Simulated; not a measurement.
**The hydrogen interstitial H_i (bond centre, by O) in Ga2O3 (R-3c) at charge +1**

Aim: the structure, spin and electronic states of H_i (bond centre, by O) in Ga2O3 (R-3c) with charge +1. The model is a cell of 80 host atoms with 1 H put in.

Calculated with an electronic-structure code; plane-wave PAW DFT, PBEsol; relaxation and single points of a defect supercell at fixed charge in a uniform background.

### 1. Set-up

The cell holds 81 atoms: 32 Ga, 48 O and 1 H. Cell: a = 10.665 Å, b = 10.665 Å, c = 10.665 Å, α = 55.9°, β = 55.9°, γ = 55.9°. It derives from Ga2O3 (space group R-3c). Nearest the centre at fractional (0.526, 0.352, 0.451): H81 at 0.00 Å, Ga1 at 0.96 Å, O48 at 0.97 Å, O15 at 2.22 Å, O47 at 2.29 Å, O29 at 2.35 Å, O20 at 2.35 Å, Ga53 at 2.36 Å. The cell carries charge +1.

Coordinates:

```xyz
81
Lattice="5.0010 2.8873 8.9658 -5.0010 2.8873 8.9658 0.0000 -5.7747 8.9658" Properties=species:S:1:pos:R:3 pbc="T T T"
Ga    0.0000    0.0000   11.5084
Ga    0.0000    0.0000    8.6647
Ga    0.0000    0.0000    1.9403
Ga    0.0000    0.0000    4.7840
O     0.7571    1.5760    5.6036
O     0.9863   -1.4437    5.6036
O    -1.7434   -0.1323    5.6036
O    -0.7571   -1.5760    7.8451
O     1.7434    0.1323    7.8451
O    -0.9863    1.4437    7.8451
Ga    0.0000   -2.8873   15.9913
Ga    0.0000   -2.8873   13.1476
Ga    0.0000   -2.8873    6.4232
Ga    0.0000   -2.8873    9.2670
O     0.7571   -1.3114   10.0866
O     0.9863   -4.3310   10.0866
O    -1.7434   -3.0197   10.0866
O    -0.7571   -4.4633   12.3280
O     1.7434   -2.7550   12.3280
O    -0.9863   -1.4437   12.3280
Ga   -2.5005    1.4437   15.9913
Ga   -2.5005    1.4437   13.1476
Ga   -2.5005    1.4437    6.4232
Ga   -2.5005    1.4437    9.2670
O    -1.7434    3.0197   10.0866
O    -1.5142    0.0000   10.0866
O    -4.2439    1.3114   10.0866
O    -3.2576   -0.1323   12.3280
O    -0.7571    1.5760   12.3280
O    -3.4868    2.8873   12.3280
Ga   -2.5005   -1.4437   20.4742
Ga   -2.5005   -1.4437   17.6305
Ga   -2.5005   -1.4437   10.9061
Ga   -2.5005   -1.4437   13.7499
O    -1.7434    0.1323   14.5695
O    -1.5142   -2.8873   14.5695
O    -4.2439   -1.5760   14.5695
O    -3.2576   -3.0197   16.8109
O    -0.7571   -1.3114   16.8109
O    -3.4868    0.0000   16.8109
Ga    2.5005    1.4437   15.9913
Ga    2.5005    1.4437   13.1476
Ga    2.5005    1.4437    6.4232
Ga    2.5005    1.4437    9.2670
O     3.2576    3.0197   10.0866
O     3.4868    0.0000   10.0866
O     0.7571    1.3114   10.0866
O     1.7434   -0.1323   12.3280
O     4.2439    1.5760   12.3280
O     1.5142    2.8873   12.3280
Ga    2.5005   -1.4437   20.4742
Ga    2.5005   -1.4437   17.6305
Ga    2.5005   -1.4437   10.9061
Ga    2.5005   -1.4437   13.7499
O     3.2576    0.1323   14.5695
O     3.4868   -2.8873   14.5695
O     0.7571   -1.5760   14.5695
O     1.7434   -3.0197   16.8109
O     4.2439   -1.3114   16.8109
O     1.5142    0.0000   16.8109
Ga    0.0000    2.8873   20.4742
Ga    0.0000    2.8873   17.6305
Ga    0.0000    2.8873   10.9061
Ga    0.0000    2.8873   13.7499
O     0.7571    4.4633   14.5695
O     0.9863    1.4437   14.5695
O    -1.7434    2.7550   14.5695
O    -0.7571    1.3114   16.8109
O     1.7434    3.0197   16.8109
O    -0.9863    4.3310   16.8109
Ga    0.0000    0.0000   24.9572
Ga    0.0000    0.0000   22.1134
Ga    0.0000    0.0000   15.3891
Ga    0.0000    0.0000   18.2328
O     0.7571    1.5760   19.0524
O     0.9863   -1.4437   19.0524
O    -1.7434   -0.1323   19.0524
O    -0.7571   -1.5760   21.2938
O     1.7434    0.1323   21.2938
O    -0.9863    1.4437   21.2938
H     0.8712   -0.0653   11.9173
```

Screening for the image-charge correction: ε∞ = (4.48, 4.48, 4.34), ε0 = (13.08, 13.08, 18.82), computed on the host (DFPT, PBEsol).

The cell's shortest repeat is 10.0 Å.

### 2. Relaxing the atoms, PBEsol

Each atom starts 0.05 Å or so off its site in a random direction. Forces are taken at one point at (¼, ¼, ¼). The cell holds 1 electron fewer than the neutral one, with a uniform background that keeps it neutral on the whole.

Input file qp1.relax/input.yaml:

```yaml
crystal:
  lattice:
    - [2.50051634, 1.4436738, 4.48291352]
    - [-2.50051634, 1.4436738, 4.48291352]
    - [0.0, -2.88734754, 4.48291354]
  atoms:
    - { symbol: Ga, position: [0.85572467, 0.85572467, 0.85572467] }
    - { symbol: Ga, position: [0.64427533, 0.64427533, 0.64427533] }
    - { symbol: Ga, position: [0.14427533, 0.14427533, 0.14427533] }
    - { symbol: Ga, position: [0.35572467, 0.35572467, 0.35572467] }
    - { symbol: O, position: [0.75, 0.4472156, 0.0527844] }
    - { symbol: O, position: [0.4472156, 0.0527844, 0.75] }
    - { symbol: O, position: [0.0527844, 0.75, 0.4472156] }
    - { symbol: O, position: [0.25, 0.5527844, 0.9472156] }
    - { symbol: O, position: [0.9472156, 0.25, 0.5527844] }
    - { symbol: O, position: [0.5527844, 0.9472156, 0.25] }
  supercell: [2, 2, 2]
  defects:
    - { interstitial: { symbol: H, position: [0.526396, 0.352188, 0.450605] } }
total_charge: 1
basis:
  ecutwfc: 420
  xc_grid: 2
hamiltonian:
  xc: pbesol
  pseudopotentials: { kind: paw, paw: { folder: soft_1 }, xc_functional: pbe }
kpoints:
  mp_grid: { grid: [1, 1, 1], shift: [0.25, 0.25, 0.25] }
scf:
  occupations: { method: fixed }
  max_iter: 100
output:
  forces: true
  charged_corrections:
    epsilon: [4.48, 4.48, 4.34]
    static_epsilon: [13.08, 13.08, 18.82]
relax:
  f_tol: 0.02
  max_steps: 80
  random_displacement: { amplitude: 0.05, seed: 1953 }
checkpoint:
  write: "../qp1.relax.run"
  compress: false
  write_wavefunctions: true
  write_every: 100000
```

Launch:

```sh
$ dft run input.yaml --threads 4 --pin off --max-ram 15073MiB --backend cpu --events-out ev --progress --plain --runs-dir out
```

Numbers of over 12 decimals in the logs are rounded to 6 here.

What it wrote:

```text
[... repeated set-up lines and file paths are left out, and long positions are rounded to six places ...]
Engine: dft, aarch64-unknown-linux-gnu
Pseudopotentials: kind: paw
Pseudopotential: Ga, paw, valence charge 13, recommended cutoff 420 eV (normal), soft_1/Ga.paw
Pseudopotential: O, paw, valence charge 6, recommended cutoff 420 eV (normal), soft_1/O.paw
Pseudopotential: H, paw, valence charge 1, recommended cutoff 420 eV (normal), soft_1/H.paw
Functional definition: PBEsol
  exchange = pbesol_x
  correlation = pbesol_c
Crystal: 81 atoms, lattice volume = 776.784 Å³
Basis set: ecut = 420 eV, 15215 PW (Γ), exchange–correlation on 144×144×144 points (8 copies of the dense FFT grid, shifted against one another)
Bands: 433, of which v1, the nominal top of the filled ones, is band 352 counted from 1 (351 counted from 0)
Symmetry: 1 space group operations
k-points: 1
Non-local potential: Ga, projectors of the file, l = 0: 2, l = 1: 2, l = 2: 3, l = 3: 1
Non-local potential: O, projectors of the file, l = 0: 2, l = 1: 2, l = 2: 1
Non-local potential: H, projectors of the file, l = 0: 2, l = 1: 1
PAW form: soft (Blöchl's): semilocal exchange-correlation on the pseudo side does not see the compensation charge
PAW frozen core: Ga, regenerated for the run's functional, and the local potential with it (the file was generated under x = pbe(κ = 0.804, μ = 0.219515), c = pbe(β = 0.066725))
PAW frozen core: O, regenerated for the run's functional, and the local potential with it (the file was generated under x = pbe(κ = 0.804, μ = 0.219515), c = pbe(β = 0.066725))
PAW one-centre angular grid: Ga, 590 points (default); XC on 64 Gauss nodes
PAW one-centre angular grid: O, 110 points (default); XC on 64 Gauss nodes
PAW one-centre angular grid: H, 110 points (default); XC on 64 Gauss nodes
Initial density: superposition of atomic densities (chi_scale 0.1, normalization cell, long waves kept (reshape's long-wave potential 0.06 eV rms))
Initial wavefunctions: pseudopotential atomic-orbital guess
Functional: x = pbesol(κ = 0.804, μ = 0.123457), c = pbesol(β = 0.046)
SCF iter   1: F=—  HF=-146769.622869 eV  |F-HF|=—  |Δ(HF+E_count)|=         —  Δρ=1.26e-1  dr2=5.29e1  ethr=3.10e-3  ⟨swp⟩=5.0  Hψ=1232  notcnv=0  defer=75
preconditioner: auto → Resta (q_TF=auto, 2.684 Å⁻¹)  ε∞=4.4  [insulator: Δε(μ)=3.270 eV  Ē_g=19.138 eV  n_scr=276 (ndim 8)  ℏωp=35.4 eV  f_vac=0.000  ε∞_Penn≈4.4]
SCF iter   2: F=—  HF=-146755.453878 eV  |F-HF|=—  |Δ(HF+E_count)|=    1.42e1  Δρ=5.73e-2  dr2=1.15e1  ethr=3.10e-3  ⟨swp⟩=2.0  Hψ=778  notcnv=0  defer=77
SCF iter   3: F=—  HF=-146750.658914 eV  |F-HF|=—  |Δ(HF+E_count)|=    4.79e0  Δρ=1.58e-2  dr2=1.35e0  ethr=1.63e-3  ⟨swp⟩=2.0  Hψ=710  notcnv=0  defer=79
SCF iter   4: F=—  HF=-146749.940320 eV  |F-HF|=—  |Δ(HF+E_count)|=   7.19e-1  Δρ=4.63e-3  dr2=1.41e-1  ethr=1.92e-4  ⟨swp⟩=3.0  Hψ=777  notcnv=0  defer=79
SCF iter   5: F=—  HF=-146750.041314 eV  |F-HF|=—  |Δ(HF+E_count)|=   1.01e-1  Δρ=2.81e-3  dr2=4.25e-2  ethr=2.01e-5  ⟨swp⟩=2.0  Hψ=710  notcnv=0  defer=79
SCF iter   6: F=—  HF=-146750.046978 eV  |F-HF|=—  |Δ(HF+E_count)|=   5.66e-3  Δρ=5.27e-4  dr2=1.94e-3  ethr=6.04e-6  ⟨swp⟩=2.0  Hψ=710  notcnv=0  defer=79
SCF iter   7: F=—  HF=-146750.047565 eV  |F-HF|=—  |Δ(HF+E_count)|=   5.87e-4  Δρ=3.97e-4  dr2=8.97e-4  ethr=2.75e-7  ⟨swp⟩=3.0  Hψ=788  notcnv=0  defer=79
SCF iter   8: F=—  HF=-146750.047450 eV  |F-HF|=—  |Δ(HF+E_count)|=   1.15e-4  Δρ=7.97e-5  dr2=4.13e-5  ethr=1.27e-7  ⟨swp⟩=3.0  Hψ=711  notcnv=0  defer=79
SCF iter   9: F=—  HF=-146750.047469 eV  |F-HF|=—  |Δ(HF+E_count)|=   1.92e-5  Δρ=5.55e-5  dr2=1.88e-5  ethr=1.42e-9  ⟨swp⟩=5.0  Hψ=1481  notcnv=0
SCF iter  10: F=-146750.047466 eV  HF=-146750.047466 eV  |F-HF|=1.80e-7  |Δ(HF+E_count)|=   2.75e-6  Δρ=1.81e-5  dr2=2.18e-6  ethr=1.42e-9  ⟨swp⟩=4.0  Hψ=1414  notcnv=0
SCF 1 converged in 10 iterations: F = -146750.047466 eV  dr2 = 2.18e-6
  greatest PAW one-centre occupation: 0.998 electrons in one spin orbital (limit 2), on the Ga atom at site 12 (counted from 0), in its partial waves of l = 2
relax step   1: F+E_penalty+E_count = -146750.04746644 eV  Δ(F+E_penalty+E_count) = +0.000e0 eV  max|allowed force component| = 2.870e1 eV/Å  Δτ_max = 0.0000 Å  (10 SCF iters, dr2 threshold 1.00e-5 eV, accepted)
[... the SCF cycles and remarks between the steps are left out from here to the last step ...]
relax step   2: F+E_penalty+E_count = -146755.50049909 eV  Δ(F+E_penalty+E_count) = -5.453e0 eV  max|allowed force component| = 1.252e1 eV/Å  Δτ_max = 0.1157 Å  (7 SCF iters, dr2 threshold 1.00e-4 eV, accepted)
relax step   3: F+E_penalty+E_count = -146757.92871003 eV  Δ(F+E_penalty+E_count) = -2.428e0 eV  max|allowed force component| = 4.649e0 eV/Å  Δτ_max = 0.1513 Å  (6 SCF iters, dr2 threshold 1.00e-4 eV, accepted)
relax step   4: F+E_penalty+E_count = -146758.82598544 eV  Δ(F+E_penalty+E_count) = -8.973e-1 eV  max|allowed force component| = 1.416e0 eV/Å  Δτ_max = 0.1434 Å  (6 SCF iters, dr2 threshold 1.00e-4 eV, accepted)
relax step   5: F+E_penalty+E_count = -146759.09812676 eV  Δ(F+E_penalty+E_count) = -2.721e-1 eV  max|allowed force component| = 1.309e0 eV/Å  Δτ_max = 0.2000 Å  (5 SCF iters, dr2 threshold 1.00e-4 eV, accepted)
relax step   6: F+E_penalty+E_count = -146759.34238264 eV  Δ(F+E_penalty+E_count) = -2.443e-1 eV  max|allowed force component| = 1.494e0 eV/Å  Δτ_max = 0.1950 Å  (5 SCF iters, dr2 threshold 1.00e-4 eV, accepted)
relax step   7: F+E_penalty+E_count = -146759.54166616 eV  Δ(F+E_penalty+E_count) = -1.993e-1 eV  max|allowed force component| = 2.013e0 eV/Å  Δτ_max = 0.1943 Å  (5 SCF iters, dr2 threshold 1.00e-4 eV, accepted)
relax step   8: F+E_penalty+E_count = -146759.80108324 eV  Δ(F+E_penalty+E_count) = -2.594e-1 eV  max|allowed force component| = 1.490e0 eV/Å  Δτ_max = 0.2000 Å  (6 SCF iters, dr2 threshold 1.00e-4 eV, accepted)
relax step   9: F+E_penalty+E_count = -146760.03117881 eV  Δ(F+E_penalty+E_count) = -2.301e-1 eV  max|allowed force component| = 9.631e-1 eV/Å  Δτ_max = 0.2000 Å  (6 SCF iters, dr2 threshold 1.00e-4 eV, accepted)
relax step  10: F+E_penalty+E_count = -146760.13367512 eV  Δ(F+E_penalty+E_count) = -1.025e-1 eV  max|allowed force component| = 1.900e-1 eV/Å  Δτ_max = 0.2000 Å  (6 SCF iters, dr2 threshold 1.00e-4 eV, accepted)
relax step  11: F+E_penalty+E_count = -146760.15357564 eV  Δ(F+E_penalty+E_count) = -1.990e-2 eV  max|allowed force component| = 1.718e-1 eV/Å  Δτ_max = 0.1498 Å  (7 SCF iters, dr2 threshold 2.26e-6 eV, accepted)
relax step  12: F+E_penalty+E_count = -146760.14989551 eV  Δ(F+E_penalty+E_count) = +3.680e-3 eV  max|allowed force component| = 4.136e-1 eV/Å  Δτ_max = 0.1953 Å  (7 SCF iters, dr2 threshold 1.84e-6 eV, rejected (line search))
relax step  13: F+E_penalty+E_count = -146760.16468629 eV  Δ(F+E_penalty+E_count) = -1.111e-2 eV  max|allowed force component| = 9.000e-2 eV/Å  Δτ_max = 0.0977 Å  (8 SCF iters, accepted)
relax step  14: F+E_penalty+E_count = -146760.16606772 eV  Δ(F+E_penalty+E_count) = -1.381e-3 eV  max|allowed force component| = 9.292e-3 eV/Å  Δτ_max = 0.0310 Å  (5 SCF iters, dr2 threshold 2.22e-6 eV, accepted)
iter 1 solved again at ethr=2.49e-10 eV; its pass at ethr=3.10e-3 eV (dr2=1.75e-6 eV) is discarded
SCF iter   1: F=—  HF=-146760.166048 eV  |F-HF|=—  |Δ(HF+E_count)|=         —  Δρ=1.76e-5  dr2=1.75e-6  ethr=2.49e-10  ⟨swp⟩=1.0  Hψ=1085  notcnv=0  defer=76
SCF iter   2: F=—  HF=-146760.166069 eV  |F-HF|=—  |Δ(HF+E_count)|=   2.04e-5  Δρ=5.54e-6  dr2=2.07e-7  ethr=2.49e-10  ⟨swp⟩=2.0  Hψ=709  notcnv=0  defer=76
SCF iter   3: F=-146760.166069 eV  HF=-146760.166069 eV  |F-HF|=1.03e-8  |Δ(HF+E_count)|=   6.61e-9  Δρ=3.12e-6  dr2=7.97e-8  ethr=1.42e-11  ⟨swp⟩=4.0  Hψ=1217  notcnv=0
SCF 15 converged in 3 iterations: F = -146760.166069 eV  dr2 = 7.97e-8
relax step  15: F+E_penalty+E_count = -146760.16606865 eV  Δ(F+E_penalty+E_count) = -9.302e-7 eV  max|allowed force component| = 9.097e-3 eV/Å  Δτ_max = 0.0000 Å  (3 SCF iters, accepted)
NSCF: frozen V_eff on 1 k-points
the band table was solved once a step of the walk had ended and its energy, with any forces and stress, was formed, with the checks that follow a solve (1637 applications of the Hamiltonian). They found nothing against the state; [...]
SCF converged after 3 iterations
Free energy (F): -146760.166069 eV
Harris-Foulkes:  -146760.166069 eV  (|F-HF|=1.03e-8)
Internal energy: -146760.166069 eV  (E = F + TS)
E sigma→0 (E₀):  -146760.166069 eV
Fermi energy:    8.820292 eV
--- Per-component energies (eV) ---
  E_band       = -61.004998
  E_kinetic    = 11707.290191
  E_local      = -51300.977671  (includes V_loc(G=0)·N_el)
  E_nonlocal   = -210.021703
  E_hartree    = 30768.538950
  E_xc         = -5367.164279
  E_vxc        = -6114.259525  (∫ρ·V_xc dr)
  E_paw        = -70333.873783  (= ΣΔE_a)
  E_vpaw       = -15680.144296  (= ΣTr[D̂ρ^β])
  E_aug_tail   = 0.030514  (compensation charges beyond the density's cutoff)
  E_ewald      = -62053.297439
  E_core_change = 29.309151  (= ΣΔE_core)
  E_smearing   = -0.000000  (= −TS)
  E_closure    = 0.000000  (closes the sum)
  E_deformation_potential = 18.576816  (in the stress; not in F)
  Σ components = -146760.166069   (vs F -146760.166069, Δ=0.00e0)
--- Forces (eV/Å), atoms counted from 1 ---
  atom   1  Ga    -0.00728261     0.00219223    -0.00119501
  atom   2  Ga    -0.00031399     0.00174492    -0.00276870
  [... 12 atoms left out ...]
  atom  15  O      0.00019125     0.00088046     0.00135173
  [... 4 atoms left out ...]
  atom  20  O      0.00252285    -0.00007624    -0.00194602
  [... 8 atoms left out ...]
  atom  29  O      0.00033750     0.00003727     0.00002655
  [... 12 atoms left out ...]
  atom  42  Ga     0.00098012     0.00378349     0.00704682
  [... 4 atoms left out ...]
  atom  47  O      0.00092974    -0.00156978     0.00147388
  atom  48  O     -0.00273006     0.00567583     0.00313281
  [... 4 atoms left out ...]
  atom  53  Ga     0.00079211    -0.00909902    -0.00144766
  atom  54  Ga    -0.00035830    -0.00026110     0.00261418
  [... 26 atoms left out ...]
  atom  81  H      0.00655655    -0.00438350    -0.00264430
  max |Σ_I F_I| component: 2.96e-4 eV/Å
--- Charged-cell corrections in eV (Makov–Payne, q = +1.000 e, ε = [13.080, 13.080, 18.820]) ---
  F (periodic)     = -146760.166069  (uncorrected; the corrections below are reported, never added to it)
  E_corr1          = +0.153049  (monopole, q²α_M/2ε̄L, of the cell on which ε is isotropic)
  F Makov-Payne    = -146760.013019  (F + E_corr1; no measured alignment; for a localised charge, not one spread in a band: unchecked)
  no potential alignment in this run, which stands beside a crystal: run the host's input off dft write-host-input, and read the two finished runs by dft place-levels (neither reads a slab, a wire or a sheet, whose cell leaves a vacuum)
--- Band table (eV) ---
  k-point 0: bands = ["-10.4409", "-9.7753", "-9.3716", "-9.1120", [... 425 left out ...] "20.6757", "20.7077", "20.7492", "20.8974"]
--- Relaxed structure (15 steps of the walk, 14 accepted, 0 SCFs on fresh bases) ---
  F+E_penalty+E_count = -146760.16606865 eV   max|allowed force component| = 9.097e-3 eV/Å
  atoms:
    - { symbol: Ga, position: [0.412043, 0.436233, 0.417264] }
    - { symbol: Ga, position: [0.318808, 0.319418, 0.319415] }
    [... 12 atoms left out ...]
    - { symbol: O, position: [0.374413, 0.223531, 0.525044] }
    [... 4 atoms left out ...]
    - { symbol: O, position: [0.276534, 0.473022, 0.621127] }
    [... 8 atoms left out ...]
    - { symbol: O, position: [0.470350, 0.626514, 0.273972] }
    [... 12 atoms left out ...]
    - { symbol: Ga, position: [0.831313, 0.325338, 0.314310] }
    [... 4 atoms left out ...]
    - { symbol: O, position: [0.522427, 0.376795, 0.220291] }
    - { symbol: O, position: [0.616272, 0.301548, 0.463131] }
    [... 4 atoms left out ...]
    - { symbol: Ga, position: [0.565524, 0.067219, 0.578666] }
    - { symbol: Ga, position: [0.689768, 0.160469, 0.692130] }
    [... 26 atoms left out ...]
    - { symbol: H, position: [0.574250, 0.364291, 0.531456] }
```

The job ended after 4.8 min (4 threads of Arm Neoverse V1, shared host; peak memory 2.2 GiB).

Step by step:

```
step  energy less that of the first step (eV)  largest force component (eV/Å)
   1                                   0.0000                         28.7047
   2                                  -5.4530                         12.5186
   3                                  -7.8812                          4.6485
   4                                  -8.7785                          1.4156
   5                                  -9.0507                          1.3092
   6                                  -9.2949                          1.4937
   7                                  -9.4942                          2.0129
   8                                  -9.7536                          1.4904
   9                                  -9.9837                          0.9631
  10                                 -10.0862                          0.1900
  11                                 -10.1061                          0.1718
  12                                 -10.1024                          0.4136
  13                                 -10.1172                          0.0900
  14                                 -10.1186                          0.0093
  15                                 -10.1186                          0.0091
```

Relaxation step 12 was tried and not accepted.

The atoms that moved most (Å, from the sites as typed, ahead of the random displacement, the mean shift of all atoms taken out):

```
atom      dx      dy      dz  length
 H81   0.178  -0.290   1.263   1.308
 O48  -0.171   0.111   0.053   0.211
 Ga1  -0.122   0.043  -0.162   0.207
Ga54   0.145  -0.095   0.079   0.191
 O57   0.056   0.104  -0.123   0.171
Ga42   0.029   0.084   0.041   0.098
 O56   0.050  -0.074   0.023   0.093
 O46  -0.060  -0.009   0.059   0.084
```

The largest force component ends at 0.0091 eV/Å, within the tolerance of 0.02 eV/Å. The energy fell by 10.12 eV, counted from the randomly displaced start.

Neighbours of H81 at the end:

```
atom  distance (Å)
 O48         1.012
 O57         1.704
Ga54         2.091
 Ga1         2.211
 O66         2.294
Ga42         2.396
 O20         2.461
Ga73         2.501
```

(Part 1 of 2 ends here.)

[Logs are printed without paths, hosts, clocks, repeated set-up lines and the standing remarks that a program may print on its own settings, such as how far it seeks lower states.]

[Hosts, paths, dates, database ids (printed as entryN), source tags and the programs' standing remarks are cut or masked in the printed files.]

[A defect's name tells the site on which it was built; relaxed atoms can leave that site.]

[For some hosts the program warned that the k-mesh of the response run may be too coarse for force constants and the static dielectric constant; such warnings are not shown here.]
